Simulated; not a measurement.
# Cost against accuracy in the optics of MoS2, part 2 of 2

Settings are changed, step by step, from a base run on MoS2.

DFT, PBE, plane-wave PAW, default files, scalar-relativistic, independent-particle optical response without local fields.

So far. Step 4 (Biaxial strain, x -2.0 %, y -2.0 %): The static polarisability goes from 7.34 to 7.09 Å, the least direct gap goes from 1.68 to 1.88 eV, the onset goes from 1.68 to 1.88 eV and the strongest peak goes from 2.84 to 2.85 eV, at about the same cost. Step 5 (Sum at the mesh points, 17×17×1): The static polarisability stays at 7.34 Å and the least direct gap goes from 1.68 to 1.76 eV, in 53 % of the base run's time.

## (7) Scissors of 1.5 eV

The gap is opened by hand; the transitions move up and the static response falls.

input.yaml reads:

```yaml
crystal:
  lattice:
    - [3.1847031989, 0.0, 0.0]
    - [-1.5923515995, 2.7580338738, 0.0]
    - [0.0, 0.0, 18.13]
  atoms:
    - { symbol: Mo, position: [0.0, 0.0, 0.5] }
    - { symbol: S, position: [0.6666666667, 0.3333333333, 0.4138068127] }
    - { symbol: S, position: [0.6666666667, 0.3333333333, 0.5861931873] }
kpoints:
  mp_grid: { grid: [10, 10, 1] }
scf:
  occupations: { method: fixed }
hamiltonian:
  xc: pbe
  pseudopotentials: { kind: paw }
output:
  optics:
    e_range: [0, 20]
    de: 0.05
    sigma: 0.15
    scissors: 1.5
    nscf_kmesh: { grid: [18, 18, 1] }
    bands: { spectra_wanted_up_to: 20 }
```

Started as:

```sh
> dft run input.yaml --threads 4 --pin off --max-ram 8192MiB --backend cpu --events-out ev --progress --plain --runs-dir out
```

Numbers of over 12 decimals in the logs are rounded to 6 here.

Output:

```text
[...]
Crystal: 3 atoms, lattice volume = 159.245 Å³
Basis set: ecut = 420 eV, 3121 PW (Γ)
Bands: 17, of which v1, the nominal top of the filled ones, is band 13 counted from 1 (12 counted from 0)
[...]
k-points: 14 of 100 (time reversal used)
[...]
SCF 1 converged in 9 iterations: F = -6762.816223 eV  dr2 = 3.95e-12
[...]
SCF converged after 9 iterations
Free energy (F): -6762.816223 eV
[...]
Fermi energy:    -0.496954 eV
[...]
(head of the table of spectra)
# eps_inf(xx yy zz) = 4.600479 4.600479 3.032533
# eps_inf_bands = all
# eps_inf_summed_bands(xx yy zz) = 4.586649 4.586649 3.020176
# eps_inf_completed(xx yy zz) = 4.600479 4.600479 3.032533
# k_sum = mesh_cells
# eps2_relative_error = 0.0005
# eps_inf_relative_error = 0.0038
# f_sum_n_eff(xx yy zz) = 20.310293 20.310293 20.503861 of n_electrons = 26.000000
# f_sum_n_eff_momentum_only(xx yy zz) = 21.871784 21.871784 21.978872
# n_bands = 61
# n_bands_set_by = photon_energy
# valid_up_to_ev = 26.511236
# evaluated_top_ev = 90.450000
# all_electron_strengths = true
# band_completion = completed
# lanczos_steps = 8
# wanted_up_to_ev = 20.000000
# change_inside_cells = 0.0011 (estimated)
```

The job ended after 23 s (4 threads of Arm Neoverse V2, shared host; peak memory 0.97 GiB).

Numbers from this step:

```
static polarisability along x                         : 5.195 Å
onset (0.5 % absorbance, or the direct gap if higher) : 3.175 eV
strongest absorbance peak                             : 4.336 eV
peak absorbance                                       : 35.39 %
least direct gap on the mesh                          : 3.175 eV
bands summed                                          : 61
spectra valid up to                                   : 26.51 eV
electrons in the f-sum                                : 20.31
```

The absorbance of the free sheet has structure finer than the step of the table below, so its rows give means over 0.5 eV, whole bins alone (the curve runs from 0 to 20 eV). Peaks (eV: height): base run 2.85: 27.3, 4.35: 18.2, 6.25: 15.4, 10.75: 18.0; scissors of 1.5 eV 4.35: 35.3, 5.85: 22.8, 12.25: 19.9.

The runs together. The absorbance of the free sheet by photon energy; means over each step:

| photon energy (eV) | base run (%) | scissors of 1.5 eV (%) |
| --- | --- | --- |
| 1.0 | 0 | 0 |
| 1.5 | 0.809 | 0 |
| 2.0 | 4.52 | 0 |
| 2.5 | 13.4 | 0 |
| 3.0 | 20.0 | 1.50 |
| 3.5 | 14.8 | 7.58 |
| 4.0 | 15.2 | 18.8 |
| 4.5 | 16.6 | 26.5 |
| 5.0 | 15.3 | 19.7 |
| 5.5 | 12.8 | 19.6 |
| 6.0 | 14.8 | 20.9 |
| 6.5 | 11.3 | 19.0 |
| 7.0 | 8.87 | 15.7 |
| 7.5 | 8.79 | 17.7 |
| 8.0 | 4.90 | 13.5 |
| 8.5 | 4.48 | 10.5 |
| 9.0 | 8.08 | 10.3 |
| 9.5 | 9.25 | 5.76 |
| 10.0 | 11.8 | 5.23 |
| 10.5 | 17.0 | 9.30 |
| 11.0 | 16.1 | 10.5 |
| 11.5 | 12.4 | 13.3 |
| 12.0 | 12.8 | 19.0 |
| 12.5 | 11.0 | 17.8 |
| 13.0 | 10.2 | 13.8 |
| 13.5 | 9.79 | 14.1 |
| 14.0 | 8.96 | 12.1 |
| 14.5 | 7.75 | 11.2 |
| 15.0 | 7.77 | 10.7 |
| 15.5 | 6.53 | 9.81 |
| 16.0 | 5.66 | 8.47 |
| 16.5 | 4.54 | 8.47 |
| 17.0 | 3.74 | 7.11 |
| 17.5 | 3.75 | 6.14 |
| 18.0 | 3.18 | 4.93 |
| 18.5 | 2.58 | 4.06 |
| 19.0 | 1.89 | 4.05 |
| 19.5 | 1.66 | 3.43 |

The static polarisability goes from 7.34 to 5.19 Å, the least direct gap goes from 1.68 to 3.18 eV, the onset goes from 1.68 to 3.18 eV and the strongest peak goes from 2.84 to 4.34 eV, at about the same cost.

## (8) Uniaxial strain, x -2.0 %

input.yaml, as its differences from that of step 7:

```diff
@@ -2,4 +2,4 @@
   lattice:
-    - [3.1847031989, 0.0, 0.0]
-    - [-1.5923515995, 2.7580338738, 0.0]
+    - [3.121009135, 0.0, 0.0]
+    - [-1.5605045675, 2.7580338738, 0.0]
     - [0.0, 0.0, 18.13]
@@ -21,3 +21,2 @@
     sigma: 0.15
-    scissors: 1.5
     nscf_kmesh: { grid: [18, 18, 1] }
```

Output:

```text
[...]
Crystal: 3 atoms, lattice volume = 156.060 Å³
Basis set: ecut = 420 eV, 3037 PW (Γ)
Bands: 17, of which v1, the nominal top of the filled ones, is band 13 counted from 1 (12 counted from 0)
[...]
k-points: 31 of 100 (time reversal used)
[...]
SCF 1 converged in 10 iterations: F = -6762.798459 eV  dr2 = 5.31e-12
[...]
SCF converged after 10 iterations
Free energy (F): -6762.798459 eV
[...]
Fermi energy:    -0.450455 eV
[...]
(head of the table of spectra)
# eps_inf(xx yy zz) = 5.959699 6.042568 3.537071
# eps_inf_bands = all
# eps_inf_summed_bands(xx yy zz) = 5.947358 6.030144 3.525886
# eps_inf_completed(xx yy zz) = 5.959699 6.042568 3.537071
# k_sum = mesh_cells
# eps2_relative_error = 0.0005
# eps_inf_relative_error = 0.0038
# f_sum_n_eff(xx yy zz) = 20.561201 20.554827 20.724973 of n_electrons = 26.000000
# f_sum_n_eff_momentum_only(xx yy zz) = 22.083562 22.077625 22.153563
# n_bands = 66
# n_bands_set_by = photon_energy
# valid_up_to_ev = 26.976252
# evaluated_top_ev = 90.700000
# all_electron_strengths = true
# band_completion = completed
# lanczos_steps = 7
# wanted_up_to_ev = 20.000000
# change_inside_cells = 0.0010 (estimated)
```

It took 51 s on 4 threads; peak memory 1.4 GiB; 3.3 min of CPU time.

This step gave:

* static polarisability along x: 7.156 Å
* onset (0.5 % absorbance, or the direct gap if higher): 1.772 eV
* strongest absorbance peak: 2.821 eV
* peak absorbance: 24.16 %
* least direct gap on the mesh: 1.772 eV
* bands summed: 66
* spectra valid up to: 26.98 eV
* electrons in the f-sum: 20.56

The atoms keep their fractional positions in the strained cell; they aren't relaxed.

The static polarisability goes from 7.34 to 7.16 Å, the least direct gap goes from 1.68 to 1.77 eV, the onset goes from 1.68 to 1.77 eV and the strongest peak goes from 2.84 to 2.82 eV, at 2.1 times the base run's time.

## (9) Runs side by side

Missteps, static runs and runs along another axis are left out of this table.

Times are for 4 threads of Arm Neoverse V2, shared host. The runs compared:

| no. | run | least direct gap on the mesh (eV) | static polarisability along x (Å) | time | memory (GiB) |
| --- | --- | --- | --- | --- | --- |
| 1 | spectrum | 1.675 | 7.340 | 24 s | 1.0 |
| 2 | biaxial strain, x -2.0 %, y -2.0 % | 1.877 | 7.094 | 23 s | 0.99 |
| 3 | sum at the mesh points, 17×17×1 (k not converged) | 1.758 | 7.340 | 13 s | 0.60 |
| 4 | scissors of 1.5 eV | 3.175 | 5.195 | 23 s | 0.97 |
| 5 | uniaxial strain, x -2.0 % | 1.772 | 7.156 | 51 s | 1.4 |

## (10) Outcome

* static polarisability along x: 7.34 Å
* onset (0.5 % absorbance, or the direct gap if higher): 1.68 eV
* strongest absorbance peak: 2.84 eV
* peak absorbance: 27.3 %

What this shows: The static polarisability, missteps apart, moves most in “scissors of 1.5 eV” (-29 %), “biaxial strain, x -2.0 %, y -2.0 %” (-3 %) and “uniaxial strain, x -2.0 %” (-3 %). It changes by under 1 % in “sum at the mesh points, 17×17×1”. Lines 0.15 eV wide carry a tail of absorption under the direct gap, past the threshold already at 1.55 eV. Across the runs of step 9 the least direct gap on the mesh runs from 1.68 eV (spectrum) to 3.18 eV (scissors of 1.5 eV), while the wall time spans a factor of 3.9. Excitons and phonon-assisted transitions are missing, and so are local fields; PBE gaps are as a rule too small, which pulls the onset down and the polarisability up. In the base run ε includes the program's bounded estimate of what the bands above those summed add. In the base run the cell is 18.1 Å high, and the in-plane polarisability is (ε − 1) times that height over 4π; a run in another cell uses its own height.

[Logs are printed without paths, hosts, clocks, repeated set-up lines and the standing remarks that a program may print on its own settings, such as how far it seeks lower states.]

[Hosts, paths, dates, database ids (printed as entryN), source tags and the programs' standing remarks are cut or masked in the printed files.]
